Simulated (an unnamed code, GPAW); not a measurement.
**Second-order optical response of TePtS (model structure)**

How strongly does TePtS (model structure) double the frequency of light? The cell was made here by substitution or stacking, whether or not such a phase is known. The cell is first relaxed with the unnamed code.

Method: DFT, revPBE, plane-wave PAW (GPAW data sets), scalar-relativistic, independent-particle second-harmonic generation, in GPAW 26.7.0.

## (1) The structure

The cell holds 3 atoms: 1 Pt, 1 Te and 1 S. Cell: a = 3.774 Å, b = 3.774 Å, c = 28.936 Å, α = 90.0°, β = 90.0°, γ = 120.0°. All Se replaced by S in a single layer of TePtSe. Vacuum lies along c. The height across the vacuum is the one that the program set for its solve, not the one typed.

## (2) Relaxation

Spectra hang on bond lengths, so the cell is first brought to its minimum.

This step: DFT, revPBE, plane-wave PAW, default files, scalar-relativistic, relaxation (unnamed code).

The input, input.yaml:

```yaml
crystal:
  lattice:
    - [3.7737752473, -2.9e-09, 0.0]
    - [-1.8868876212, 3.2681852338, 0.0]
    - [0.0, 0.0, 18.65900517]
  atoms:
    - { symbol: Pt, position: [0.3333333333, 0.6666666667, 0.50311653] }
    - { symbol: Te, position: [0.0, 0.0, 0.4311888] }
    - { symbol: S, position: [0.6666666667, 0.3333333333, 0.5688112] }
  periodic: [true, true, false]
kpoints:
  mp_grid: { grid: [7, 7, 1] }
scf:
  occupations: { method: fermi_dirac, width: 0.05 }
hamiltonian:
  xc: revpbe
output:
  forces: true
  stress: true
relax:
  f_tol: 0.02
  max_steps: 50
  cell: {}
```

Run with:

```
$ dft run input.yaml --threads 1 --pin off --max-ram 4096MiB --backend cpu --events-out ev --progress --plain --runs-dir out
```

Numbers of over 12 decimals in the logs are rounded to 6 here.

Output:

```text
[...]
F+E_penalty+E_count = -20424.55528416 eV   max|allowed force component| = 5.098e-4 eV/Å   (the final SCF, on the basis selected at the relaxed cell)
  cell:  # Å, volume = 368.4629 Å³
    - [3.834545, -2.910636125099325e-9, 0]
    - [-1.917273, 3.320814, 0]
    - [0, 0, 28.935794]
  atoms:
    - { symbol: Pt, position: [0.333333, 0.666667, 0.325857] }
    - { symbol: Te, position: [-4.686863400718601e-19, -4.686863400718597e-19, 0.276397] }
    - { symbol: S, position: [0.666667, 0.333333, 0.367019] }
[key lines of the parts left out:]
SCF converged after 9 iterations
Free energy (F): -20424.555284 eV
Fermi energy:    -4.946389 eV
P = ½ c Tr σ = 0.0076 N/m
```

Wall time 55 s (1 thread of Arm Neoverse V1, shared host); peak memory 0.49 GiB.

With the open boundary the program solves in a cell lengthened to 28.9 Å along the normal; volumes below are of that cell.

Step by step:

```
step  energy less that of the first step (eV)  largest force component (eV/Å)  volume (Å³)
   1                                   0.0000                          1.4061       356.88
   2                                   0.0174                          1.3157       368.17
   3                                  -0.0999                          0.3225       368.72
   4                                  -0.1038                          0.0529       367.66
   5                                  -0.1040                          0.0077       368.03
   6                                  -0.1040                          0.0007       368.46
  7*                                  -0.1045                          0.0005       368.46
```

Relaxation steps marked * repeat the geometry before them on a plane-wave basis chosen anew for their cell, so energy and pressure can jump there. Relaxation step 2 was tried and not accepted.

The run keeps the 6 symmetry operations that it works with, so distortions that break them were not tested.

| cell as run | before | after | change |
| --- | --- | --- | --- |
| a (Å) | 3.774 | 3.835 | +1.6 % |
| b (Å) | 3.774 | 3.835 | +1.6 % |

The atoms that moved most (Å, along periodic axes as changes of fractional coordinates times the final cell, across vacuum about the mean position):

```
atom     dx     dy      dz  length
 Te2  0.000  0.000  -0.048   0.048
 Pt1  0.000  0.000   0.041   0.041
  S3  0.000  0.000   0.007   0.007
```

The relaxed structure:

```cif
data_structure
_symmetry_space_group_name_H-M 'P 1'
_symmetry_Int_Tables_number 1
_cell_length_a 3.8345
_cell_length_b 3.8345
_cell_length_c 28.9358
_cell_angle_alpha 90.000
_cell_angle_beta 90.000
_cell_angle_gamma 120.000
_cell_volume 368.46
loop_
_atom_site_label
_atom_site_type_symbol
_atom_site_fract_x
_atom_site_fract_y
_atom_site_fract_z
_atom_site_occupancy
Pt1 Pt 0.33333 0.66667 0.32586 1
Te2 Te 0.00000 0.00000 0.27640 1
S3 S 0.66667 0.33333 0.36702 1
```

The relaxation ends with a largest force component of 5.1e-4 eV/Å.

## (3) Ground state

First the ground state: is it a metal or has it a gap?

This step: DFT, revPBE, plane-wave PAW (GPAW data sets), scalar-relativistic, ground state (GPAW 26.7.0).

The cell differs from the one that the last finished run ended in (c 28.936 → 18.659 Å).

The input, gs.py:

```python
from ase import Atoms
from ase.dft.bandgap import bandgap
from gpaw import GPAW, PW, FermiDirac

atoms = Atoms(['Pt', 'Te', 'S'],
              cell=[[3.834545381769, -0.000000002893, 0.000000000000],
                    [-1.917272688379, 3.320813714023, 0.000000000000],
                    [0.000000000000, 0.000000000000, 18.659005170000]],
              scaled_positions=[[0.333333333333, 0.666666666667, 0.506434277800],
                                [1.000000000000, 1.000000000000, 0.429733295500],
                                [0.666666666667, 0.333333333333, 0.570266704500]],
              pbc=[True, True, False])
atoms.calc = GPAW(mode=PW(400), xc='revPBE', kpts={'size': (7, 7, 1), 'gamma': True},
                  occupations=FermiDirac(0.05), maxiter=150, txt='gs.txt')
print('energy (eV)', atoms.get_potential_energy())
print('Fermi level (eV)', atoms.calc.get_fermi_level())
print('valence electrons', atoms.calc.get_number_of_electrons())
print('gap (eV)', bandgap(atoms.calc, output=None)[0])
print('direct gap (eV)', bandgap(atoms.calc, direct=True, output=None)[0])
atoms.calc.write('gs.gpw')
```

Run with:

```
$ OMP_NUM_THREADS=1 python gs.py
```

Output:

```text
__  _  _
 | _ |_)|_||  |
 |__||  | ||/\| - 26.7.0

Versions:
  Python: 3.12.14
  ASE:    3.29.0
  Numpy:  2.5.5
  Scipy:  1.18.1
  Libxc:  7.0.0

Input parameters:
  mode=PW(ecut=400.0),
  kpts=MonkhorstPack(size=(7, 7, 1), gamma=True),
  maxiter=150,
  occupations=Occupations(name='fermi-dirac', width=0.05, fixmagmom=False),
  xc=XC(name='revPBE')

Diagonalizing LCAO Hamiltonian
Converting LCAO to pw mode

[...]
|         18 |         3.391 |     0.000 |
|         19 |         3.752 |     0.000 |

Gap: 0.991 eV
Transition (v -> c):
  (s=0, k=2, n=13, [0.29, -0.14, 0.00]) -> (s=0, k=6, n=14, [0.43, 0.29, 0.00])
Direct/indirect transitions are different
Direct gap: 1.401 eV
Transition at: (s=0, k=2, n=13, [0.29, -0.14, 0.00])
vacuum-level: 3.480  # V

--- standard output ---
energy (eV) -13.489778
Fermi level (eV) -1.462840
valence electrons 28.0
gap (eV) 0.990913
direct gap (eV) 1.401158
[key lines of the parts left out:]
Converged in 16 steps
Free energy:     -13.489786
dipole moment: (-25.186938, 14.541624, -0.145503)  # |e|*Ang
```

Read-outs, printed or worked out from the files:

- energy: -13.49 eV
- Fermi energy: -1.463 eV
- gap on the k-mesh: 0.9909 eV
- direct gap on the mesh: 1.401 eV
- electrons: 28

There is a gap, 0.99 eV on this mesh (points off the mesh can give less).

## (4) Momentum matrix elements

First the matrix elements, on the mesh without point-group folding.

This step: DFT, revPBE, plane-wave PAW (GPAW data sets), scalar-relativistic, bands at fixed density, momentum matrix elements (GPAW 26.7.0).

The input, nlo.py:

```python
from ase.dft.bandgap import bandgap
from gpaw import GPAW, FermiDirac
from gpaw.nlopt.matrixel import make_nlodata

calc = GPAW('gs.gpw').fixed_density(kpts={'size': (18, 18, 1), 'gamma': True}, nbands=33, convergence={'bands': 27},
                                    occupations=FermiDirac(0.001), symmetry={'point_group': False, 'time_reversal': True}, txt='nlo.txt')
print('gap (eV)', bandgap(calc, output=None)[0])
print('direct gap (eV)', bandgap(calc, direct=True, output=None)[0])
print('top band over the Fermi level (eV)', min(calc.get_eigenvalues(kpt=k)[26] for k in range(len(calc.get_ibz_k_points()))) - calc.get_fermi_level())
calc.write('nlo.gpw', mode='all')
make_nlodata('nlo.gpw', ni=0, nf=27).write('mml.npz')
```

Run with:

```
$ OMP_NUM_THREADS=1 python nlo.py
```

Output:

```text
Diagonalizing LCAO Hamiltonian
Converting LCAO to pw mode
convergence criteria:
- Maximum integral of absolute [eigenst]ate change: 4e-08 eV^2 / valence electron
maximum number of iterations: 150

SCF iterations
|iter     |      energy | eigst |  dens |
|iter:   1||             | +2.47 |       |
|iter:   2||             | +0.97 |       |
|iter:   3||             | -0.28 |       |
[...]
|iter:   9||             | -6.54 |       |
|iter:  10||             | -7.23 |       |
|iter:  11||             | -7.66c|       |
SCF steps: 11
  __  _  _
 | _ |_)|_||  |
[...]
Versions:
  Python: 3.12.14
  ASE:    3.29.0
  Numpy:  2.5.5
  Scipy:  1.18.1
  Libxc:  7.0.0

Input parameters:
  mode=PW(ecut=400.0),
  convergence={'bands': 27},
  gpts=array([18, 18, 90]),
  kpts=MonkhorstPack(size=(18, 18, 1), gamma=True),
  maxiter=150,
  nbands=33,
  occupations=Occupations(name='fermi-dirac', width=0.001, fixmagmom=False),
  parallel={},
  symmetry=Symmetry(point_group=False),
  xc=XC(name='revPBE')

--- standard output ---
gap (eV) 0.920945
direct gap (eV) 1.216393
top band over the Fermi level (eV) 9.176002
Calculating momentum matrix elements for spin channel 0.
```

Numbers from this step:

```
direct gap on the mesh : 1.216 eV
```

## (5) Second-harmonic generation

χ(2) couples two photons to one and vanishes in a crystal with a centre of inversion.

This step: DFT, revPBE, plane-wave PAW (GPAW data sets), scalar-relativistic, independent-particle second-harmonic generation (GPAW 26.7.0).

The input, shg.py:

```python
import numpy as np
from gpaw.mpi import world
from gpaw.nlopt.basic import NLOData
from gpaw.nlopt.shg import get_shg

nlodata = NLOData.load('mml.npz', comm=world)
w = np.linspace(0.05, 6, 121)
for pol in ['xxy', 'xxz', 'zxx', 'zzz']:
    x = get_shg(nlodata, freqs=w, eta=0.1, pol=pol, eshift=0, gauge='lg', out_name=f'shg_{pol}.npy')
    np.savetxt(f'shg_{pol}.txt', np.c_[w, x[1].real * 1e12, x[1].imag * 1e12], fmt='%.5g', header='eV, Re and Im chi(2) in pm/V')
```

Run with:

```
$ OMP_NUM_THREADS=1 python shg.py
```

Output:

```text

--- standard output ---
Calculating SHG spectrum (in 1 cores).
Calculation in the lg gauge for element xxy.

Calculating SHG spectrum (in 1 cores).
Calculation in the lg gauge for element xxz.

Calculating SHG spectrum (in 1 cores).
Calculation in the lg gauge for element zxx.

Calculating SHG spectrum (in 1 cores).
Calculation in the lg gauge for element zzz.
```

Numbers from this step:

- largest chi(2) component at low energy: 160.0 nm pm/V
- largest chi(2) at a resonance: 909.5 nm pm/V

Sum at mesh points, not converged in k. |χ(2)(−2ω;ω,ω)| against pump photon energy; values in nm pm/V:

```
pump photon energy (eV)   xxy   xxz   zxx   zzz
                    0.5   318   280   270  20.3
                    1.0   446   354   866  85.4
                    1.5   252   334   217  37.1
                    2.0   142   187   193  52.3
                    2.5   284   120   316  57.0
                    3.0   333   152   120   133
                    3.5   116   117  68.4  98.4
                    4.0  61.9  35.6  62.0  30.9
                    4.5  31.4  40.9  37.7  13.1
                    5.0  8.37  31.4  53.0  89.1
                    5.5  6.74  28.9  56.7  80.2
                    6.0  7.41  21.4  16.5  28.7
```

## (6) Shift current

The shift current is the intrinsic part of the bulk photovoltaic effect.

This step: DFT, revPBE, plane-wave PAW (GPAW data sets), scalar-relativistic, independent-particle shift current (GPAW 26.7.0).

The input, shift.py:

```python
import numpy as np
from gpaw.mpi import world
from gpaw.nlopt.basic import NLOData
from gpaw.nlopt.shift import get_shift

nlodata = NLOData.load('mml.npz', comm=world)
w = np.linspace(0.0, 8, 121)
for pol in ['xxy', 'xxz', 'zxx', 'zzz']:
    x = get_shift(nlodata, freqs=w, eta=0.1, pol=pol, eshift=0, Etol=0.01, out_name=f'shift_{pol}.npy')
    np.savetxt(f'shift_{pol}.txt', np.c_[w, x[1].real * 1e6], fmt='%.5g', header='eV, sigma in uA/V^2')
```

Run with:

```
$ OMP_NUM_THREADS=1 python shift.py
```

Output:

```text

--- standard output ---
Calculating shift current (in 1 cores).
Calculation for element xxy.

Calculating shift current (in 1 cores).
Calculation for element xxz.

Calculating shift current (in 1 cores).
Calculation for element zxx.

Calculating shift current (in 1 cores).
Calculation for element zzz.
```

Read-outs, printed or worked out from the files:

* largest shift conductivity in size: 62.90 nm uA/V²

Sum at mesh points, not converged in k. Shift-current conductivity against photon energy; values in nm uA/V²:

```csv
photon energy (eV),xxy,xxz,zxx,zzz
0.00,0,0,0,0
0.25,0.400,-0.141,-0.205,-0.00304
0.50,0.937,-0.325,-0.487,-0.00667
0.75,1.90,-0.643,-1.03,-0.0116
1.00,4.25,-1.49,-2.75,-0.0141
1.25,19.4,-5.68,-14.4,-0.0399
1.50,62.8,-14.6,-19.3,-0.498
1.75,47.3,-17.1,-19.9,-0.993
2.00,21.9,-18.1,-16.7,-0.270
2.25,7.77,-16.6,-12.4,1.02
2.50,22.8,-17.4,-8.16,1.24
2.75,27.0,-11.1,-7.55,-1.21
3.00,19.9,-10.6,-7.95,0.137
3.25,11.0,-4.99,-5.63,0.761
3.50,8.17,0.365,-4.25,5.03
3.75,6.55,1.29,-2.27,4.78
4.00,6.06,3.89,-2.12,1.49
4.25,2.38,2.72,-5.14,-0.938
4.50,2.47,1.14,-5.17,-3.01
4.75,0.596,-2.92,-4.97,-4.60
5.00,3.01,-7.35,-4.24,-5.97
5.25,4.84,-18.7,-11.1,-12.2
5.50,1.47,-11.9,-21.0,-4.54
5.75,7.06,-5.25,-30.8,4.59
6.00,4.35,-6.66,-25.3,-1.24
6.25,8.16,-0.386,-33.7,1.81
6.50,1.53,1.74,-16.7,-2.03
6.75,0.585,4.04,-11.8,-2.30
7.00,0.591,1.11,-7.18,-2.87
7.25,0.158,0.488,-9.09,-3.16
7.50,1.01,-0.185,-7.10,-4.00
7.75,1.81,-0.453,-7.08,-4.80
8.00,2.71,-0.540,-5.14,-5.64
```

## (7) Scissors in SHG of 1 eV

A scissors shift moves all empty bands up rigidly, as a cheap stand-in for the quasiparticle correction.

This step: DFT, revPBE, plane-wave PAW (GPAW data sets), scalar-relativistic, independent-particle second-harmonic generation (GPAW 26.7.0).

The input, shg.py:

```python
import numpy as np
from gpaw.mpi import world
from gpaw.nlopt.basic import NLOData
from gpaw.nlopt.shg import get_shg

nlodata = NLOData.load('mml.npz', comm=world)
w = np.linspace(0.05, 6, 121)
for pol in ['xxy', 'xxz']:
    x = get_shg(nlodata, freqs=w, eta=0.05, pol=pol, eshift=1, gauge='lg', out_name=f'shg_{pol}.npy')
    np.savetxt(f'shg_{pol}.txt', np.c_[w, x[1].real * 1e12, x[1].imag * 1e12], fmt='%.5g', header='eV, Re and Im chi(2) in pm/V')
```

Run with:

```
$ OMP_NUM_THREADS=1 python shg.py
```

Output:

```text

--- standard output ---
Calculating SHG spectrum (in 1 cores).
Calculation in the lg gauge for element xxy.

Calculating SHG spectrum (in 1 cores).
Calculation in the lg gauge for element xxz.
```

Read-outs, printed or worked out from the files:

* largest chi(2) component at low energy: 51.21 nm pm/V
* largest chi(2) at a resonance: 731.1 nm pm/V

Table of |χ(2)(−2ω;ω,ω)| by pump photon energy; values in nm pm/V:

```csv
pump photon energy (eV),xxy,xxz
0.2,52.3,52.8
0.4,58.8,58.7
0.6,73.0,71.3
0.8,104,99.3
1.0,190,185
1.2,673,344
1.4,284,280
1.6,557,176
1.8,275,247
2.0,169,236
2.2,397,314
2.4,127,205
2.6,329,233
2.8,178,232
3.0,298,193
3.2,232,201
3.4,276,223
3.6,700,529
3.8,432,266
4.0,167,58.8
4.2,106,70.2
4.4,104,46.1
4.6,38.9,108
4.8,17.6,66.9
5.0,55.2,77.0
5.2,21.4,39.5
5.4,24.6,49.5
5.6,18.6,22.8
5.8,3.25,17.8
6.0,7.36,46.7
```

The low-energy χ(2) xxy goes from 153 to 50.4 nm pm/V.

## (8) Results

| Item | Value |
| --- | --- |
| largest chi(2) component at low energy (second-harmonic generation, zxx) | 160 nm pm/V |
| largest shift conductivity in size (shift current) | 62.9 nm uA/V² |
| largest chi(2) component at low energy (scissors in SHG of 1 eV, xxz) | 51.2 nm pm/V |

χ(2) at low energy, read on the largest component that both runs hold, moves in “scissors in SHG of 1 eV” (-67 %). The largest component at low energy is 160 nm pm/V; the highest resonance of the components run reaches 910 nm pm/V on the program's fine grid, a height that hangs on mesh and broadening. Heights and fine structure depend on the k-mesh and the broadening typed. These are independent-particle sums without local fields or excitons; the scissors shift is typed, and χ(2) falls as the gap grows. The scripts print values over the cell's volume; the tables give them times the cell height, 1.87 nm. Spin-orbit coupling is left out although heavy atoms are present.

[Machine, clock and banner lines and Python warnings are left out of the logs.]

[Logs are printed without paths, hosts, clocks, repeated set-up lines and the standing remarks that a program may print on its own settings, such as how far it seeks lower states.]

[Hosts, paths, dates, database ids (printed as entryN), source tags and the programs' standing remarks are cut or masked in the printed files.]
